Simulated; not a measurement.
# Ir (Fm-3m) as a conductor: channels at the Fermi level, part 2 of 4

Wanted: the ballistic conductance of Ir (Fm-3m) along low-index directions, as a figure of merit for narrow wires.

unnamed code; plane-wave DFT, PBE, PAW files; ballistic transport by layer matching (Landauer), zero bias.

So far, lead conductance per cell (G₀): step 3 (current along the normal of (100)) 1.94.

### Step 4. Current along the normal of (110)

The cell is set up so that its first two vectors span the (110) plane. A perfect crystal passes every channel, so the count of right-moving states at the Fermi level is the result.

This run holds the same structure in another cell (b 2.709 → 3.831 Å, c 3.831 → 2.709 Å).

Contents of input.yaml:

```yaml
crystal:
  lattice:
    - [2.7090675001, 0.0, 0.0]
    - [0.0, 3.8312, 0.0]
    - [0.0, 0.0, 2.7090675001]
  atoms:
    - { symbol: Ir, position: [0.0, 0.0, 0.0] }
    - { symbol: Ir, position: [0.5, 0.5, 0.5] }
hamiltonian:
  xc: pbe
scf:
  occupations: { method: fermi_dirac, width: 0.05 }
kpoints:
  mp_grid: { grid: [15, 10, 15] }
output:
  transmission: { leads: [[0, 0]], kmesh: [34, 24], e_range: [-1.0, 1.0], de: 0.036 }
```

Started as:

```bash
$ dft run input.yaml --threads 2 --pin off --max-ram 4096MiB --backend cpu --events-out ev --progress --plain --runs-dir out
```

Numbers of over 12 decimals in the logs are rounded to 6 here.

What it wrote:

```text
[...]
Crystal: 2 atoms, lattice volume = 28.117 Å³
Basis set: ecut = 420 eV, 537 PW (Γ)
Bands: 21, of which v1, the nominal top of the filled ones, is band 17 counted from 1 (16 counted from 0)
Symmetry: 32 space group operations
[...]
k-points: 216 of 2250
[...]
SCF iter   1: F=—  HF=-23870.596159 eV  |F-HF|=—  |Δ(HF+E_count)|=         —  Δρ=4.11e-3  dr2=6.83e-4  ethr=1.77e-3  ⟨swp⟩=4.9  Hψ=17865  notcnv=0
[...]
SCF iter   6: F=-23870.599134 eV  HF=-23870.599134 eV  |F-HF|=2.55e-11  |Δ(HF+E_count)|=   5.08e-9  Δρ=1.45e-6  dr2=2.38e-10  ethr=3.93e-11  ⟨swp⟩=1.0  Hψ=13641  notcnv=0
SCF 1 converged in 6 iterations: F = -23870.599134 eV  dr2 = 2.38e-10
[...]
transmission: 96 of 936 steps passed
transmission: 188 of 936 steps passed
[...]
transmission: 936 of 936 steps passed
SCF converged after 6 iterations
Free energy (F): -23870.599134 eV
[...]
Internal energy: -23870.584488 eV  (E = F + TS)
E sigma→0 (E₀):  -23870.591811 eV
Entropy (-TS):   -0.014646 eV (-7.323 meV/atom)
Fermi energy:    26.038215 eV
[...]
--- Band table (eV; the first three rows and the last of 216) ---
  k-point 0: bands = [... 13 lower, 22.1032, 24.8224, 24.8225, 26.9164, 27.5407, 27.5407, 27.7064, 36.6535]
  k-point 1: bands = [... 13 lower, 22.1726, 24.7428, 24.8236, 26.2173, 26.7305, 27.4736, 29.1484, 35.9009]
  k-point 2: bands = [... 13 lower, 22.3617, 24.5264, 24.8554, 24.9512, 26.2466, 27.2761, 30.7696, 34.6131]
  k-point 215: bands = [... 13 lower, 21.1089, 24.2283, 24.2283, 27.4224, 27.4224, 33.5500, 33.5500, 35.2752]
--- Transmission ---
  basis      : 89 plane waves across, 4 finite elements along
  points     : 234, standing for a mesh of 34 x 24
[...]
crystal 0  : Ir2, at the sites [0, 0], period 2.7091 Å: whole cells are its period
[...]
filled         : 24.8 meV over the level at which it is neutral
    channels       : 2.757353e0 a spin
[...]
slowest decay  : 0.0653 /Å at (0.4118, 0.3333)
```

Run time: 11 min. Hardware: 2 threads of Arm Neoverse V1, shared host; peak memory 0.38 GiB.

Numbers from this step:

```yaml
cell_area: 10.38 Å²
estimated_errors_of_the_lead_s_conductance: 0, 2.8, 0.1 % (band edges, k-mesh, distance from neutral)
lead_conductance_per_cell: 2.747 G₀
```

Per spin. Open channels, zone mean, lead against energy, zero at the Fermi level:

energy (eV), open channels, zone mean, lead and a bar from the least value:
```
   -1.000       2.52 ###
   -0.964       2.50 ###
   -0.892       2.47 #
   -0.856       2.50 ###
   -0.784       2.51 ###
   -0.748       2.52 ###
   -0.676       2.57 #####
   -0.640       2.54 ####
   -0.568       2.50 ###
   -0.532       2.52 ###
   -0.460       2.56 ####
   -0.424       2.59 ######
   -0.352       2.64 #######
   -0.316       2.63 #######
   -0.244       2.62 #######
   -0.208       2.61 ######
   -0.136       2.72 ##########
   -0.100       2.72 ##########
   -0.028       2.74 ###########
    0.008       2.76 ###########
    0.080       2.76 ###########
    0.116       2.81 #############
    0.188       2.84 ##############
    0.224       2.93 #################
    0.296       2.98 ###################
    0.332       2.97 ##################
    0.404       3.07 ######################
    0.440       3.09 ######################
    0.512       3.10 #######################
    0.548       3.22 ###########################
    0.620       3.30 #############################
    0.656       3.32 ##############################
    0.728       3.28 #############################
    0.764       3.26 ############################
    0.836       3.05 #####################
    0.872       3.00 ###################
    0.944       2.63 #######
    0.980       2.42
```

Open channels over k1 and k2. At 0.0080 eV from the Fermi level.

Ten even steps from '0' (0.00) to '9' (6.00):
```
0000666655555556666655555556666000
0000665556666555555555666655566000
0000356666666655555556666666653000
0000536666666665555566666666635000
0011113666666666555666666666311110
3111113333333336555633333333311111
6651113333333365555563333333311156
6665513333333355565553333333315566
6666513333333555666555333333315666
9966611333333556666655333333116669
9996665333335556666655533333566699
9999665333335556666655533333566999
9996665333335556666655533333566699
9966611333333556666655333333116669
6666513333333555666555333333315666
6665513333333355565553333333315566
6651113333333365555563333333311156
3111113333333336555633333333311111
0011113666666666555666666666311110
0000536666666665555566666666635000
0000356666666655555556666666653000
0000665556666555555555666655566000
0000666655555556666655555556666000
0000666663333666666666333366666000
```
Columns: k1 (b1) from -0.5 to 0.471; rows upwards: k2 (b2) from -0.5 to 0.458.

K parallel (0, 0); listed up to 1.5 Å⁻¹. The Im kz of the slowest decaying states by energy, zero at the Fermi level:

```
energy (eV)  decay 1 (Å⁻¹)  decay 2 (Å⁻¹)  decay 3 (Å⁻¹)  decay 4 (Å⁻¹)
     -1.000          0.243          0.480          0.552          0.658
     -0.928          0.278          0.481          0.610          0.662
     -0.856          0.308          0.482          0.662          0.666
     -0.748          0.346          0.483          0.671          0.737
     -0.676          0.368          0.483          0.675          0.788
     -0.604          0.389          0.484          0.678          0.842
     -0.532          0.407          0.484          0.681          0.909
     -0.460          0.424          0.485          0.684           1.03
     -0.352          0.448          0.485          0.689           1.04
     -0.280          0.462          0.485          0.691           1.05
     -0.208          0.476          0.486          0.694           1.05
     -0.136          0.486          0.489          0.697           1.06
     -0.064          0.486          0.501          0.699           1.06
      0.008          0.486          0.512          0.701           1.07
      0.044          0.486          0.518          0.703           1.07
      0.116          0.485          0.528          0.705           1.07
      0.188          0.485          0.538          0.707           1.08
      0.260          0.485          0.548          0.709           1.08
      0.332          0.485          0.557          0.711           1.08
      0.440          0.484          0.570          0.714           1.09
      0.512          0.483          0.578          0.716           1.09
      0.584          0.483          0.586          0.717           1.09
      0.656          0.482          0.593          0.719           1.10
      0.728          0.482          0.601          0.721           1.10
      0.836          0.481          0.611          0.723           1.10
      0.908         0.0607          0.480          0.618          0.724
      0.980          0.111          0.479          0.624          0.726
```

The ballistic conductance of the lead is 2.1e15 S/m², 0.068 % under the 2.1e15 S/m² of the last finished run, within the error estimates, leads' steps apart, of 4.5 and 2.8 %.

### Step 5. Current along the normal of (111)

The cell is set up so that its first two vectors span the (111) plane. A perfect crystal passes every channel, so the count of right-moving states at the Fermi level is the result.

System of this step: Ir. Symmetry: Fm-3m, No. 225, cubic system. The conventional cell has a = 3.831 Å, b = 3.831 Å, c = 3.831 Å, α = 90.00°, β = 90.00°, γ = 90.00°. Nearest to Ir lie 12 Ir at 2.71 Å. built on the (1 1 1) plane.

Contents of input.yaml:

```yaml
crystal:
  lattice:
    - [2.7090675001, 0.0, 0.0]
    - [-1.35453375, 2.3461212756, 0.0]
    - [0.0, 0.0, 6.635833054]
  atoms:
    - { symbol: Ir, position: [0.0, 0.0, 0.0] }
    - { symbol: Ir, position: [0.3333333333, 0.6666666667, 0.3333333333] }
    - { symbol: Ir, position: [0.6666666667, 0.3333333333, 0.6666666667] }
hamiltonian:
  xc: pbe
scf:
  occupations: { method: fermi_dirac, width: 0.05 }
kpoints:
  mp_grid: { grid: [17, 17, 6] }
output:
  transmission: { leads: [[0, 0]], kmesh: [40, 40], e_range: [-1.0, 1.0], de: 0.036 }
```

What it wrote:

```text
[...]
Crystal: 3 atoms, lattice volume = 42.176 Å³
Basis set: ecut = 420 eV, 845 PW (Γ)
Bands: 31, of which v1, the nominal top of the filled ones, is band 26 counted from 1 (25 counted from 0)
Symmetry: 36 space group operations
[...]
k-points: 180 of 1734
[...]
SCF iter   1: F=—  HF=-35805.892626 eV  |F-HF|=—  |Δ(HF+E_count)|=         —  Δρ=4.28e-3  dr2=1.40e-3  ethr=1.77e-3  ⟨swp⟩=5.4  Hψ=19011  notcnv=0
[...]
SCF iter   6: F=-35805.897216 eV  HF=-35805.897216 eV  |F-HF|=5.82e-11  |Δ(HF+E_count)|=   2.84e-9  Δρ=1.48e-6  dr2=3.45e-10  ethr=2.24e-11  ⟨swp⟩=1.2  Hψ=15957  notcnv=0
SCF 1 converged in 6 iterations: F = -35805.897216 eV  dr2 = 3.45e-10
[...]
transmission: 192 of 1848 steps passed
transmission: 372 of 1848 steps passed
[...]
transmission: 1848 of 1848 steps passed
SCF converged after 6 iterations
Free energy (F): -35805.897216 eV
[...]
Internal energy: -35805.878569 eV  (E = F + TS)
E sigma→0 (E₀):  -35805.887892 eV
Entropy (-TS):   -0.018646 eV (-6.215 meV/atom)
Fermi energy:    25.986594 eV
[...]
--- Band table (eV; the first three rows and the last of 180) ---
  k-point 0: bands = [... 22 lower, 22.4861, 22.4861, 24.8230, 24.8230, 25.7972, 25.7972, 25.7972, 25.7972, ... 1 higher]
  k-point 1: bands = [... 22 lower, 22.4939, 23.6039, 24.7823, 24.7823, 25.2310, 25.2310, 26.3657, 26.3657, ... 1 higher]
  k-point 2: bands = [... 22 lower, 22.5771, 24.6932, 24.6932, 24.7236, 24.8175, 24.8175, 26.7894, 26.7894, ... 1 higher]
  k-point 179: bands = [... 22 lower, 24.2636, 24.2636, 26.5929, 26.7557, 26.7557, 32.1390, 32.3259, 32.3259, ... 1 higher]
--- Transmission ---
  basis      : 55 plane waves across, 12 finite elements along
  points     : 154, standing for a mesh of 40 x 40
[...]
crystal 0  : Ir3, at the sites [0, 0], period 6.6358 Å: whole cells are its period
[...]
filled         : 30.6 meV under the level at which it is neutral
    channels       : 1.538750e0 a spin
[...]
slowest decay  : 0.1125 /Å at (0.4000, 0.1750)
```

Elapsed: 7.2 min, on 2 threads; peak memory 0.42 GiB.

This step gave:

```
free energy                                : -35805.8972 eV
energy at zero smearing                    : -35805.8879 eV
Fermi energy                               : 25.99 eV
cell area                                  : 6.356 Å²
ballistic conductance of the lead          : 1.89e15 S/m²
estimated errors of the lead's conductance : 0, 3.5, 0.7 % (band edges, k-mesh, distance from neutral)
lead conductance per cell                  : 1.552 G₀
```

Per spin. Open channels, zone mean, lead against energy, zero at the Fermi level:

```
energy (eV)  open channels, zone mean, lead
     -1.000                            1.54
     -0.892                            1.47
     -0.820                             1.5
     -0.712                            1.52
     -0.640                            1.54
     -0.532                            1.46
     -0.424                            1.51
     -0.352                            1.51
     -0.244                            1.55
     -0.136                            1.57
     -0.064                            1.53
      0.008                            1.54
      0.044                            1.57
      0.116                            1.61
      0.224                            1.67
      0.332                            1.72
      0.404                            1.77
      0.512                            1.81
      0.620                            1.99
      0.692                            2.00
      0.800                            1.95
      0.872                            1.88
      0.980                            1.63
```

Open channels over k1 and k2. At 0.0080 eV from the Fermi level.

Values, 12 rows by 16 columns, each cell a mean:
```
1.78 1.54 1.72 1.12 1.00 1.00 1.66 1.54 1.90 1.42 0.92 0.88 1.00 1.00 0.82 1.34
1.48 1.52 2.04 1.80 1.46 1.30 1.60 1.92 1.58 1.78 1.20 0.88 1.18 1.18 1.00 0.96
1.00 1.20 1.76 2.00 1.98 1.90 1.96 2.00 1.92 1.84 1.12 1.00 1.00 1.12 1.12 1.00
1.00 1.00 1.46 1.86 2.00 2.00 2.00 2.00 2.00 2.00 1.38 1.22 1.00 1.00 0.70 0.94
1.46 1.50 1.58 1.90 2.00 2.00 2.00 2.00 2.00 2.00 1.96 1.64 1.46 1.66 1.32 1.16
1.86 1.46 1.88 2.00 2.00 2.00 2.00 2.00 2.00 2.00 2.00 2.00 1.92 2.08 1.22 1.98
1.78 1.42 1.88 1.88 1.96 2.00 2.00 2.00 2.00 2.00 2.00 2.00 2.00 1.60 2.12 1.64
1.12 0.84 1.44 1.20 1.40 1.60 2.00 2.00 2.00 2.00 2.00 2.00 2.00 1.28 1.52 1.32
1.00 0.80 1.12 1.00 1.02 1.26 1.64 2.00 2.00 2.00 2.00 2.00 2.00 1.44 1.40 1.00
1.00 1.00 1.16 1.04 1.00 1.00 1.64 1.92 1.94 1.90 1.60 1.72 1.90 1.58 2.04 1.16
1.12 0.68 1.20 1.08 1.06 0.74 1.50 1.50 1.58 1.94 1.30 1.30 1.42 2.14 1.32 1.64
1.84 1.08 1.12 1.00 1.00 0.96 1.24 1.92 1.88 1.56 1.24 1.00 1.00 1.32 1.50 1.94
```
Columns: k1 (b1) from -0.5 to 0.475; rows upwards: k2 (b2) from -0.5 to 0.475.

K parallel (0, 0); listed up to 1.5 Å⁻¹. Table of Im kz of the slowest decaying states by energy, zero at the Fermi level:

```
energy (eV)  decay 1 (Å⁻¹)  decay 2 (Å⁻¹)  decay 3 (Å⁻¹)  decay 4 (Å⁻¹)
     -1.000          0.281          0.667              -              -
     -0.892          0.348          0.673              -              -
     -0.784          0.398          0.679              -              -
     -0.712         0.0412          0.425          0.682              -
     -0.604         0.0793          0.461          0.688              -
     -0.496          0.103          0.492          0.693              -
     -0.388          0.122          0.520          0.697              -
     -0.316          0.133          0.536          0.700              -
     -0.208          0.147          0.559          0.704              -
     -0.100          0.159          0.580          0.708              -
      0.008          0.170          0.598          0.712              -
      0.116          0.180          0.616          0.716              -
      0.188          0.186          0.627          0.718              -
      0.296          0.194          0.642          0.721              -
      0.404          0.202          0.657          0.724              -
      0.512          0.209          0.670          0.727              -
      0.584          0.214          0.678          0.729              -
      0.692          0.220          0.691          0.732              -
      0.800          0.225          0.702          0.734              -
      0.908          0.231          0.713          0.736              -
```

The ballistic conductance of the lead is 1.9e15 S/m², 7.7 % under the 2.1e15 S/m² of the last finished run.

(Part 2 of 4 ends here.)

[Logs are printed without paths, hosts, clocks, repeated set-up lines and the standing remarks that a program may print on its own settings, such as how far it seeks lower states.]

[Hosts, paths, dates, database ids (printed as entryN), source tags and the programs' standing remarks are cut or masked in the printed files.]
